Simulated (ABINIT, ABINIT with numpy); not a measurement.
# BN: electron–phonon self-energy of the band edges in ABINIT, part 2 of 3

Wanted: Fan–Migdal and Debye–Waller terms at the band edges of BN, and their convergence with the wavevector mesh.

ABINIT 10.8.3; DFT LDA, scalar-relativistic, plane waves, PseudoDojo norm-conserving pseudopotentials.

So far. Step 7 (The electron–phonon self-energy, k-mesh 16×16×16, fine …): On the mass shell the zero-point shift moves by +39 meV from the mesh before.

**8. Self-energy, k-mesh 24×24×24, fine mesh 24×24×24**

A denser mesh for the sum, with the potentials interpolated from the coarse one.

Contents of eph_q24.abi:

```
# electron-phonon self-energy
optdriver 7
eph_task 4
getddb_filepath "merged_DDB"
getdvdb_filepath "merged_DVDB"
getwfk_filepath "nscf24_14o_WFK"
getpot_filepath "gso_POT"
ddb_ngqpt 4 4 4
eph_ngqpt_fine 24 24 24
eph_stern 1
eph_intmeth 1
zcut 0.01 eV
tmesh 0.0 100.0 9
gw_qprange 0
symsigma 1
eph_frohl_ntheta 12
nfreqsp 241
freqspmax 2.4 eV
prtphdos 0
mixprec 1
boxcutmin 1.1
tolwfr 1.0d-14

# basis, mesh and filling
ecut 42.0
ngkpt 24 24 24
nshiftk 1
shiftk 0.0 0.0 0.0
istwfk *1
occopt 1
nband 14
nstep 100
diemac 9.0
prtebands 0
prtgsr 0

# cell and atoms
acell 3*1.0 Angstrom
rprim 
    -1.813001 0.0 1.813001
    0.0 1.813001 1.813001
    -1.813001 1.813001 0.0
ntypat 2
znucl 5 7
natom 2
typat 1 2
xred 
    0.0 0.0 0.0
    0.75 0.75 0.75
pp_dirpath "./pseudo"
pseudos "B.upf, N.upf"
```

Launch:

```console
> OMP_NUM_THREADS=1 mpirun -n 5 abinit eph_q24.abi > eph_q24.log
```

Numbers of over 12 decimals in the logs are rounded to 6 here.

What it wrote:

```text
- input  file    -> eph_q24.abi
- output file    -> eph_q24.abo
- root for input  files -> eph_q24i
- root for output files -> eph_q24o

 Symmetries : space group F-4 3 m (#216); Bravais cF (face-center cubic)
================================================================================
 Values of the parameters that define the memory need of the present run
     intxc =       0    ionmov =       0      iscf =       7    lmnmax =       4
     lnmax =       4     mgfft =      16  mpssoang =       2    mqgrid =    3001
[...]
tolwfr      1.00000000E-14
            tmesh      0.00000000E+00  1.00000000E+02  9.00000000E+00
            typat      1  2
           xangst      0.0000000000E+00  0.0000000000E+00  0.0000000000E+00
[...]
xcart      0.0000000000E+00  0.0000000000E+00  0.0000000000E+00
                      -5.1391130340E+00  5.1391130340E+00  5.1391130340E+00
             xred      0.0000000000E+00  0.0000000000E+00  0.0000000000E+00
                       7.5000000000E-01  7.5000000000E-01  7.5000000000E-01
             zcut      3.67493222E-04 Hartree
            znucl        5.00000    7.00000

================================================================================
```

Elapsed: 73 s, on 5 MPI ranks of Intel Xeon at 2.80GHz (Skylake/Cascade Lake), shared host; peak memory 0.19 GiB; 5.6 min of CPU time.

Bands 1 to 4 are filled; E_QP and Z are left blank where the level sits near a pole and the linearised equation fails. Self energy, by row:

```tsv
T (K)	k1	k2	k3	band	E_KS (eV)	E_QP (eV)	E_QP - E_KS (eV)	Re Sigma(E_KS) (eV)	Im Sigma(E_KS) (eV)	Z	Fan-Migdal (eV)	Debye-Waller (eV)
0	0	0	0	2	7.888	8.043	0.155	0.197	-0.003	0.787	-2.231	2.428
0	0	0	0	3	7.888	8.043	0.155	0.197	-0.003	0.787	-2.231	2.428
0	0	0	0	4	7.888	8.043	0.155	0.197	-0.003	0.787	-2.231	2.428
0	0	0	0	5	16.59	-	-	-0.323	-0.275	-	-1.867	1.544
0	0	0	0	6	16.59	-	-	-0.323	-0.275	-	-1.867	1.544
0	0	0	0	7	16.59	-	-	-0.323	-0.275	-	-1.867	1.544
300	0	0	0	2	7.888	8.046	0.158	0.202	-0.004	0.783	-2.667	2.869
300	0	0	0	3	7.888	8.046	0.158	0.202	-0.004	0.783	-2.667	2.869
300	0	0	0	4	7.888	8.046	0.158	0.202	-0.004	0.783	-2.667	2.869
300	0	0	0	5	16.59	-	-	-0.33	-0.292	-	-2.12	1.789
300	0	0	0	6	16.59	-	-	-0.33	-0.292	-	-2.12	1.789
300	0	0	0	7	16.59	-	-	-0.33	-0.292	-	-2.12	1.789
600	0	0	0	2	7.888	8.088	0.2	0.233	-0.016	0.859	-3.883	4.116
600	0	0	0	3	7.888	8.088	0.2	0.233	-0.016	0.859	-3.883	4.116
600	0	0	0	4	7.888	8.088	0.2	0.233	-0.016	0.859	-3.883	4.116
600	0	0	0	5	16.59	-	-	-0.381	-0.366	-	-2.891	2.511
600	0	0	0	6	16.59	-	-	-0.381	-0.366	-	-2.891	2.511
600	0	0	0	7	16.59	-	-	-0.381	-0.366	-	-2.891	2.511
0	0.5	0.5	0	3	3.001	-	-	0.113	-0.216	-	-1.547	1.66
0	0.5	0.5	0	4	3.001	-	-	0.113	-0.216	-	-1.547	1.66
0	0.5	0.5	0	5	12.29	12.11	-0.18	-0.205	-0.001	0.877	-0.555	0.349
300	0.5	0.5	0	3	3.001	-	-	0.115	-0.226	-	-1.839	1.954
300	0.5	0.5	0	4	3.001	-	-	0.115	-0.226	-	-1.839	1.954
300	0.5	0.5	0	5	12.29	12.11	-0.189	-0.212	-0.002	0.894	-0.616	0.405
600	0.5	0.5	0	3	3.001	-	-	0.113	-0.269	-	-2.68	2.793
600	0.5	0.5	0	4	3.001	-	-	0.113	-0.269	-	-2.68	2.793
600	0.5	0.5	0	5	12.29	-	-	-0.244	-0.016	-	-0.812	0.568
```

Non-adiabatic Allen-Heine-Cardona theory, fixed cell. The shift of the fundamental gap, on the mass shell by temperature:

```tsv
temperature (K)	shift of the fundamental gap, on the mass shell (meV)
0	-402
100	-403
200	-405
300	-414
400	-429
500	-450
600	-477
700	-508
800	-541
```

On the mass shell the zero-point shift moves by +5 meV from the mesh before.

**9. The electron–phonon self-energy, k-mesh 32×32×32, fine mesh 32×32×32**

A denser mesh for the sum, with the potentials interpolated from the coarse one.

eph_q32.abi, as its differences from eph_q24.abi of step 8:

```diff
@@ -5,6 +5,6 @@
 getdvdb_filepath "merged_DVDB"
-getwfk_filepath "nscf24_14o_WFK"
+getwfk_filepath "nscf32_14o_WFK"
 getpot_filepath "gso_POT"
 ddb_ngqpt 4 4 4
-eph_ngqpt_fine 24 24 24
+eph_ngqpt_fine 32 32 32
 eph_stern 1
@@ -25,3 +25,3 @@
 ecut 42.0
-ngkpt 24 24 24
+ngkpt 32 32 32
 nshiftk 1
```

Launch:

```console
> OMP_NUM_THREADS=1 mpirun -n 5 abinit eph_q32.abi > eph_q32.log
```

What it wrote:

```text
- input  file    -> eph_q32.abi
- output file    -> eph_q32.abo
- root for input  files -> eph_q32i
- root for output files -> eph_q32o

 Symmetries : space group F-4 3 m (#216); Bravais cF (face-center cubic)
================================================================================
 Values of the parameters that define the memory need of the present run
     intxc =       0    ionmov =       0      iscf =       7    lmnmax =       4
     lnmax =       4     mgfft =      16  mpssoang =       2    mqgrid =    3001
[...]
tolwfr      1.00000000E-14
            tmesh      0.00000000E+00  1.00000000E+02  9.00000000E+00
            typat      1  2
           xangst      0.0000000000E+00  0.0000000000E+00  0.0000000000E+00
[...]
xcart      0.0000000000E+00  0.0000000000E+00  0.0000000000E+00
                      -5.1391130340E+00  5.1391130340E+00  5.1391130340E+00
             xred      0.0000000000E+00  0.0000000000E+00  0.0000000000E+00
                       7.5000000000E-01  7.5000000000E-01  7.5000000000E-01
             zcut      3.67493222E-04 Hartree
            znucl        5.00000    7.00000

================================================================================
```

Run time: 2 min. Hardware: 5 MPI ranks; peak memory 0.3 GiB.

Bands 1 to 4 are filled; E_QP and Z are left blank where the level sits near a pole and the linearised equation fails. Self energy, by row:

```tsv
T (K)	k1	k2	k3	band	E_KS (eV)	E_QP (eV)	E_QP - E_KS (eV)	Re Sigma(E_KS) (eV)	Im Sigma(E_KS) (eV)	Z	Fan-Migdal (eV)	Debye-Waller (eV)
0	0	0	0	2	7.888	8.039	0.151	0.197	-0.003	0.768	-2.232	2.429
0	0	0	0	3	7.888	8.039	0.151	0.197	-0.003	0.768	-2.232	2.429
0	0	0	0	4	7.888	8.039	0.151	0.197	-0.003	0.768	-2.232	2.429
0	0	0	0	5	16.59	-	-	-0.327	-0.204	-	-1.872	1.545
0	0	0	0	6	16.59	-	-	-0.327	-0.204	-	-1.872	1.545
0	0	0	0	7	16.59	-	-	-0.327	-0.204	-	-1.872	1.545
300	0	0	0	2	7.888	8.04	0.152	0.202	-0.004	0.754	-2.681	2.882
300	0	0	0	3	7.888	8.04	0.152	0.202	-0.004	0.754	-2.681	2.882
300	0	0	0	4	7.888	8.04	0.152	0.202	-0.004	0.754	-2.681	2.882
300	0	0	0	5	16.59	-	-	-0.337	-0.215	-	-2.134	1.797
300	0	0	0	6	16.59	-	-	-0.337	-0.215	-	-2.134	1.797
300	0	0	0	7	16.59	-	-	-0.337	-0.215	-	-2.134	1.797
600	0	0	0	2	7.888	8.049	0.161	0.233	-0.011	0.691	-3.91	4.144
600	0	0	0	3	7.888	8.049	0.161	0.233	-0.011	0.691	-3.91	4.144
600	0	0	0	4	7.888	8.049	0.161	0.233	-0.011	0.691	-3.91	4.144
600	0	0	0	5	16.59	-	-	-0.395	-0.275	-	-2.921	2.526
600	0	0	0	6	16.59	-	-	-0.395	-0.275	-	-2.921	2.526
600	0	0	0	7	16.59	-	-	-0.395	-0.275	-	-2.921	2.526
0	0.5	0.5	0	3	3.001	-	-	0.027	-0.172	-	-1.634	1.661
0	0.5	0.5	0	4	3.001	-	-	0.027	-0.172	-	-1.634	1.661
0	0.5	0.5	0	5	12.29	12.12	-0.175	-0.205	-0.002	0.856	-0.554	0.349
300	0.5	0.5	0	3	3.001	-	-	0.028	-0.181	-	-1.936	1.964
300	0.5	0.5	0	4	3.001	-	-	0.028	-0.181	-	-1.936	1.964
300	0.5	0.5	0	5	12.29	12.12	-0.179	-0.211	-0.002	0.847	-0.618	0.406
600	0.5	0.5	0	3	3.001	-	-	0.025	-0.222	-	-2.786	2.812
600	0.5	0.5	0	4	3.001	-	-	0.025	-0.222	-	-2.786	2.812
600	0.5	0.5	0	5	12.29	12.1	-0.198	-0.249	-0.007	0.793	-0.82	0.571
```

Non-adiabatic Allen-Heine-Cardona theory, fixed cell. Table of shift of the fundamental gap, on the mass shell by temperature:

```tsv
temperature (K)	shift of the fundamental gap, on the mass shell (meV)
0	-402
100	-402
200	-405
300	-413
400	-429
500	-453
600	-482
700	-516
800	-554
```

On the mass shell the zero-point shift moves by +0 meV from the mesh before.

**10. Self-energy on 32×32×32, no Fröhlich term, k-mesh 32×32×32, fine mesh 32×32×32**

eph_q32-nofrohl.abi, as its differences from eph_q32.abi of step 9:

```diff
@@ -15,3 +15,3 @@
 symsigma 1
-eph_frohl_ntheta 12
+eph_frohl_ntheta 0
 nfreqsp 241
```

Launch:

```console
> OMP_NUM_THREADS=1 mpirun -n 5 abinit eph_q32-nofrohl.abi > eph_q32-nofrohl.log
```

What it wrote:

```text
- input  file    -> eph_q32-nofrohl.abi
- output file    -> eph_q32-nofrohl.abo
- root for input  files -> eph_q32-nofrohli
- root for output files -> eph_q32-nofrohlo

 Symmetries : space group F-4 3 m (#216); Bravais cF (face-center cubic)
================================================================================
 Values of the parameters that define the memory need of the present run
     intxc =       0    ionmov =       0      iscf =       7    lmnmax =       4
     lnmax =       4     mgfft =      16  mpssoang =       2    mqgrid =    3001
[...]
tolwfr      1.00000000E-14
            tmesh      0.00000000E+00  1.00000000E+02  9.00000000E+00
            typat      1  2
           xangst      0.0000000000E+00  0.0000000000E+00  0.0000000000E+00
[...]
xcart      0.0000000000E+00  0.0000000000E+00  0.0000000000E+00
                      -5.1391130340E+00  5.1391130340E+00  5.1391130340E+00
             xred      0.0000000000E+00  0.0000000000E+00  0.0000000000E+00
                       7.5000000000E-01  7.5000000000E-01  7.5000000000E-01
             zcut      3.67493222E-04 Hartree
            znucl        5.00000    7.00000

================================================================================
```

The job ended after 1.7 min (5 MPI ranks; peak memory 0.3 GiB; 8.5 min of CPU time).

This step gave:

```
zero-point shift, linearised       : -297 meV
zero-point shift on the mass shell : -366 meV
valence shift                      : 179 meV, on the mass shell, 0 K
conduction shift                   : -187 meV, on the mass shell, 0 K
gap shift at 300 K                 : -377 meV
```

Bands 1 to 4 are filled; E_QP and Z are left blank where the level sits near a pole and the linearised equation fails. Self energy, by row:

```tsv
T (K)	k1	k2	k3	band	E_KS (eV)	E_QP (eV)	E_QP - E_KS (eV)	Re Sigma(E_KS) (eV)	Im Sigma(E_KS) (eV)	Z	Fan-Migdal (eV)	Debye-Waller (eV)
0	0	0	0	2	7.888	8.025	0.137	0.179	-0.003	0.768	-2.25	2.429
0	0	0	0	3	7.888	8.025	0.137	0.179	-0.003	0.768	-2.25	2.429
0	0	0	0	4	7.888	8.025	0.137	0.179	-0.003	0.768	-2.25	2.429
0	0	0	0	5	16.59	-	-	-0.309	-0.204	-	-1.854	1.545
0	0	0	0	6	16.59	-	-	-0.309	-0.204	-	-1.854	1.545
0	0	0	0	7	16.59	-	-	-0.309	-0.204	-	-1.854	1.545
300	0	0	0	2	7.888	8.027	0.139	0.184	-0.004	0.754	-2.699	2.882
300	0	0	0	3	7.888	8.027	0.139	0.184	-0.004	0.754	-2.699	2.882
300	0	0	0	4	7.888	8.027	0.139	0.184	-0.004	0.754	-2.699	2.882
300	0	0	0	5	16.59	-	-	-0.319	-0.215	-	-2.116	1.797
300	0	0	0	6	16.59	-	-	-0.319	-0.215	-	-2.116	1.797
300	0	0	0	7	16.59	-	-	-0.319	-0.215	-	-2.116	1.797
600	0	0	0	2	7.888	8.037	0.149	0.215	-0.011	0.691	-3.928	4.144
600	0	0	0	3	7.888	8.037	0.149	0.215	-0.011	0.691	-3.928	4.144
600	0	0	0	4	7.888	8.037	0.149	0.215	-0.011	0.691	-3.928	4.144
600	0	0	0	5	16.59	-	-	-0.377	-0.275	-	-2.903	2.526
600	0	0	0	6	16.59	-	-	-0.377	-0.275	-	-2.903	2.526
600	0	0	0	7	16.59	-	-	-0.377	-0.275	-	-2.903	2.526
0	0.5	0.5	0	3	3.001	-	-	0.008	-0.172	-	-1.652	1.661
0	0.5	0.5	0	4	3.001	-	-	0.008	-0.172	-	-1.652	1.661
0	0.5	0.5	0	5	12.29	12.13	-0.16	-0.187	-0.002	0.856	-0.536	0.349
300	0.5	0.5	0	3	3.001	-	-	0.01	-0.181	-	-1.954	1.964
300	0.5	0.5	0	4	3.001	-	-	0.01	-0.181	-	-1.954	1.964
300	0.5	0.5	0	5	12.29	12.13	-0.164	-0.193	-0.002	0.847	-0.6	0.406
600	0.5	0.5	0	3	3.001	-	-	0.007	-0.222	-	-2.805	2.812
600	0.5	0.5	0	4	3.001	-	-	0.007	-0.222	-	-2.805	2.812
600	0.5	0.5	0	5	12.29	12.11	-0.183	-0.231	-0.007	0.793	-0.802	0.571
```

Non-adiabatic Allen-Heine-Cardona theory, fixed cell. The shift of the fundamental gap, on the mass shell by temperature:

```tsv
temperature (K)	shift of the fundamental gap, on the mass shell (meV)
0	-366
100	-366
200	-369
300	-377
400	-393
500	-417
600	-446
700	-480
800	-517
```

This run: without the analytic Froehlich term at the zone centre.

Side by side:

```tsv
quantity	this run	reference run on the same mesh	difference
zero-point shift on the mass shell (meV)	-366	-402	36
valence shift (meV, on the mass shell, 0 K)	179	197	-18
conduction shift (meV, on the mass shell, 0 K)	-187	-205	18
gap shift at 300 K (meV)	-377	-413	36
```

The two runs differ clearly in the valence shift: 179 meV, on the mass shell, 0 K against 197 meV, on the mass shell, 0 K.

**11. Convergence with the mesh**

This step: DFT LDA, scalar-relativistic, plane waves, PseudoDojo norm-conserving pseudopotentials (ABINIT with numpy post-processing).

Hardware: a CPU of Intel Xeon at 2.80GHz (Skylake/Cascade Lake), shared host.

Fundamental gap on each mesh; potentials interpolated from the coarse mesh. Series, by row:

```tsv
mesh of the sum	Kohn-Sham gap (eV)	zero-point shift, linearised quasiparticle equation (meV)	zero-point shift on the mass shell (meV)	the same without the Froehlich term at the zone centre (meV)	shift at 300 K on the mass shell (meV)	CPU time with the phonons (s)
4x4x4	4.407	-394	-617	-378	-624	4398
8x8x8	4.407	-387	-446	-308	-456	4436
16x16x16	4.407	-350	-407	-335	-417	4600
24x24x24	4.407	-335	-402	-354	-414	5002
32x32x32	4.407	-326	-402	-366	-413	5498
```

**12. Self-energy on 4×4×4, broadening 100 meV, zcut 0.1 eV**

This step: DFT LDA, scalar-relativistic, plane waves, PseudoDojo norm-conserving pseudopotentials (ABINIT 10.8.3).

eph_q4-zcut100.abi, as its differences from eph_q32-nofrohl.abi of step 10:

```diff
@@ -5,9 +5,9 @@
 getdvdb_filepath "merged_DVDB"
-getwfk_filepath "nscf32_14o_WFK"
+getwfk_filepath "nscf4_14o_WFK"
 getpot_filepath "gso_POT"
 ddb_ngqpt 4 4 4
-eph_ngqpt_fine 32 32 32
+eph_ngqpt_fine 4 4 4
 eph_stern 1
 eph_intmeth 1
-zcut 0.01 eV
+zcut 0.1 eV
 tmesh 0.0 100.0 9
@@ -15,3 +15,3 @@
 symsigma 1
-eph_frohl_ntheta 0
+eph_frohl_ntheta 12
 nfreqsp 241
@@ -25,3 +25,3 @@
 ecut 42.0
-ngkpt 32 32 32
+ngkpt 4 4 4
 nshiftk 1
```

Launch:

```console
> OMP_NUM_THREADS=1 mpirun -n 5 abinit eph_q4-zcut100.abi > eph_q4-zcut100.log
```

What it wrote:

```text
- input  file    -> eph_q4-zcut100.abi
- output file    -> eph_q4-zcut100.abo
- root for input  files -> eph_q4-zcut100i
- root for output files -> eph_q4-zcut100o

 Symmetries : space group F-4 3 m (#216); Bravais cF (face-center cubic)
================================================================================
 Values of the parameters that define the memory need of the present run
     intxc =       0    ionmov =       0      iscf =       7    lmnmax =       4
     lnmax =       4     mgfft =      16  mpssoang =       2    mqgrid =    3001
[...]
tolwfr      1.00000000E-14
            tmesh      0.00000000E+00  1.00000000E+02  9.00000000E+00
            typat      1  2
           xangst      0.0000000000E+00  0.0000000000E+00  0.0000000000E+00
[...]
xcart      0.0000000000E+00  0.0000000000E+00  0.0000000000E+00
                      -5.1391130340E+00  5.1391130340E+00  5.1391130340E+00
             xred      0.0000000000E+00  0.0000000000E+00  0.0000000000E+00
                       7.5000000000E-01  7.5000000000E-01  7.5000000000E-01
             zcut      3.67493222E-03 Hartree
            znucl        5.00000    7.00000

================================================================================
```

Wall time 3.7 s (5 MPI ranks); peak memory 0.08 GiB; 17 s of CPU time.

This step gave:

```yaml
zero_point_shift_linearised: -510 meV
zero_point_shift_on_the_mass_shell: -589 meV
valence_shift: 259 meV, on the mass shell, 0 K
conduction_shift: -330 meV, on the mass shell, 0 K
z_of_the_valence_top: 0.879
z_of_the_conduction_bottom: 0.858
gap_shift_at_300_k: -595 meV
```

Bands 1 to 4 are filled. Self energy, by row:

```tsv
T (K)	k1	k2	k3	band	E_KS (eV)	E_QP (eV)	E_QP - E_KS (eV)	Re Sigma(E_KS) (eV)	Im Sigma(E_KS) (eV)	Z	Fan-Migdal (eV)	Debye-Waller (eV)
0	0	0	0	2	7.888	8.115	0.227	0.259	-0.008	0.879	-2.079	2.337
0	0	0	0	3	7.888	8.115	0.227	0.259	-0.008	0.879	-2.079	2.337
0	0	0	0	4	7.888	8.115	0.227	0.259	-0.008	0.879	-2.079	2.337
0	0	0	0	5	16.59	16.35	-0.236	-0.313	-0.029	0.753	-1.807	1.494
0	0	0	0	6	16.59	16.35	-0.236	-0.313	-0.029	0.753	-1.807	1.494
0	0	0	0	7	16.59	16.35	-0.236	-0.313	-0.029	0.753	-1.807	1.494
300	0	0	0	2	7.888	8.117	0.229	0.261	-0.008	0.876	-2.339	2.6
300	0	0	0	3	7.888	8.117	0.229	0.261	-0.008	0.876	-2.339	2.6
300	0	0	0	4	7.888	8.117	0.229	0.261	-0.008	0.876	-2.339	2.6
300	0	0	0	5	16.59	16.35	-0.239	-0.322	-0.031	0.743	-1.964	1.642
300	0	0	0	6	16.59	16.35	-0.239	-0.322	-0.031	0.743	-1.964	1.642
300	0	0	0	7	16.59	16.35	-0.239	-0.322	-0.031	0.743	-1.964	1.642
600	0	0	0	2	7.888	8.13	0.242	0.283	-0.01	0.854	-3.314	3.597
600	0	0	0	3	7.888	8.13	0.242	0.283	-0.01	0.854	-3.314	3.597
600	0	0	0	4	7.888	8.13	0.242	0.283	-0.01	0.854	-3.314	3.597
600	0	0	0	5	16.59	16.33	-0.257	-0.371	-0.041	0.691	-2.597	2.226
600	0	0	0	6	16.59	16.33	-0.257	-0.371	-0.041	0.691	-2.597	2.226
600	0	0	0	7	16.59	16.33	-0.257	-0.371	-0.041	0.691	-2.597	2.226
0	0.5	0.5	0	3	3.001	3.178	0.176	0.247	-0.053	0.714	-1.352	1.6
0	0.5	0.5	0	4	3.001	3.178	0.176	0.247	-0.053	0.714	-1.352	1.6
0	0.5	0.5	0	5	12.29	12.01	-0.283	-0.33	-0.043	0.858	-0.668	0.338
300	0.5	0.5	0	3	3.001	3.182	0.181	0.258	-0.058	0.702	-1.518	1.776
300	0.5	0.5	0	4	3.001	3.182	0.181	0.258	-0.058	0.702	-1.518	1.776
300	0.5	0.5	0	5	12.29	12.01	-0.286	-0.334	-0.044	0.856	-0.706	0.371
600	0.5	0.5	0	3	3.001	3.202	0.2	0.304	-0.089	0.658	-2.143	2.447
600	0.5	0.5	0	4	3.001	3.202	0.2	0.304	-0.089	0.658	-2.143	2.447
600	0.5	0.5	0	5	12.29	11.99	-0.304	-0.364	-0.05	0.836	-0.867	0.503
```

Non-adiabatic Allen-Heine-Cardona theory, fixed cell. Table of shift of the fundamental gap, on the mass shell by temperature:

```tsv
temperature (K)	shift of the fundamental gap, on the mass shell (meV)
0	-589
100	-589
200	-590
300	-595
400	-607
500	-625
600	-647
700	-673
800	-700
```

This run: changed: zcut 0.1 eV.

Side by side:

```tsv
quantity	this run	reference run on the same mesh	difference
zero-point shift on the mass shell (meV)	-589	-617	28
conduction shift (meV, on the mass shell, 0 K)	-330	-358	28
gap shift at 300 K (meV)	-595	-624	29
```

The two runs differ clearly in the conduction shift: -330 meV, on the mass shell, 0 K against -358 meV, on the mass shell, 0 K.

**13. Bands for the sum, n bands 48**

Against step 4, at the same geometry, the band count changes.

Contents of nscf4_44.abi:

```
# bands on the mesh of the sum
iscf -2
getden_filepath "gso_DEN"
tolwfr 1.0d-16
nbdbuf 4
prtwf 1

# basis, mesh and filling
ecut 42.0
ngkpt 4 4 4
nshiftk 1
shiftk 0.0 0.0 0.0
istwfk *1
occopt 1
nband 48
nstep 100
diemac 9.0
prtebands 0
prtgsr 0

# cell and atoms
acell 3*1.0 Angstrom
rprim 
    -1.813001 0.0 1.813001
    0.0 1.813001 1.813001
    -1.813001 1.813001 0.0
ntypat 2
znucl 5 7
natom 2
typat 1 2
xred 
    0.0 0.0 0.0
    0.75 0.75 0.75
pp_dirpath "./pseudo"
pseudos "B.upf, N.upf"
```

Launch:

```console
> OMP_NUM_THREADS=1 mpirun -n 5 abinit nscf4_44.abi > nscf4_44.log
```

What it wrote:

```text
- input  file    -> nscf4_44.abi
- output file    -> nscf4_44.abo
- root for input  files -> nscf4_44i
- root for output files -> nscf4_44o

 Symmetries : space group F-4 3 m (#216); Bravais cF (face-center cubic)
================================================================================
 Values of the parameters that define the memory need of the present run
     intxc =       0    ionmov =       0      iscf =      -2    lmnmax =       4
     lnmax =       4     mgfft =      30  mpssoang =       2    mqgrid =    3001
[...]
typat      1  2
              wtk        0.01563    0.12500    0.06250    0.09375    0.37500    0.18750
                         0.04688    0.09375
           xangst      0.0000000000E+00  0.0000000000E+00  0.0000000000E+00
[...]
xcart      0.0000000000E+00  0.0000000000E+00  0.0000000000E+00
                      -5.1391130340E+00  5.1391130340E+00  5.1391130340E+00
             xred      0.0000000000E+00  0.0000000000E+00  0.0000000000E+00
                       7.5000000000E-01  7.5000000000E-01  7.5000000000E-01
            znucl        5.00000    7.00000

================================================================================
```

It took 8.9 s on 5 MPI ranks; peak memory 0.07 GiB; 43 s of CPU time.

[end of part 2 of 3]

[Launcher and loader lines and one remark on files are left out of these logs.]

[Logs are printed without paths, hosts, clocks, repeated set-up lines and the standing remarks that a program may print on its own settings, such as how far it seeks lower states.]

[Hosts, paths, dates, database ids (printed as entryN), source tags and the programs' standing remarks are cut or masked in the printed files.]
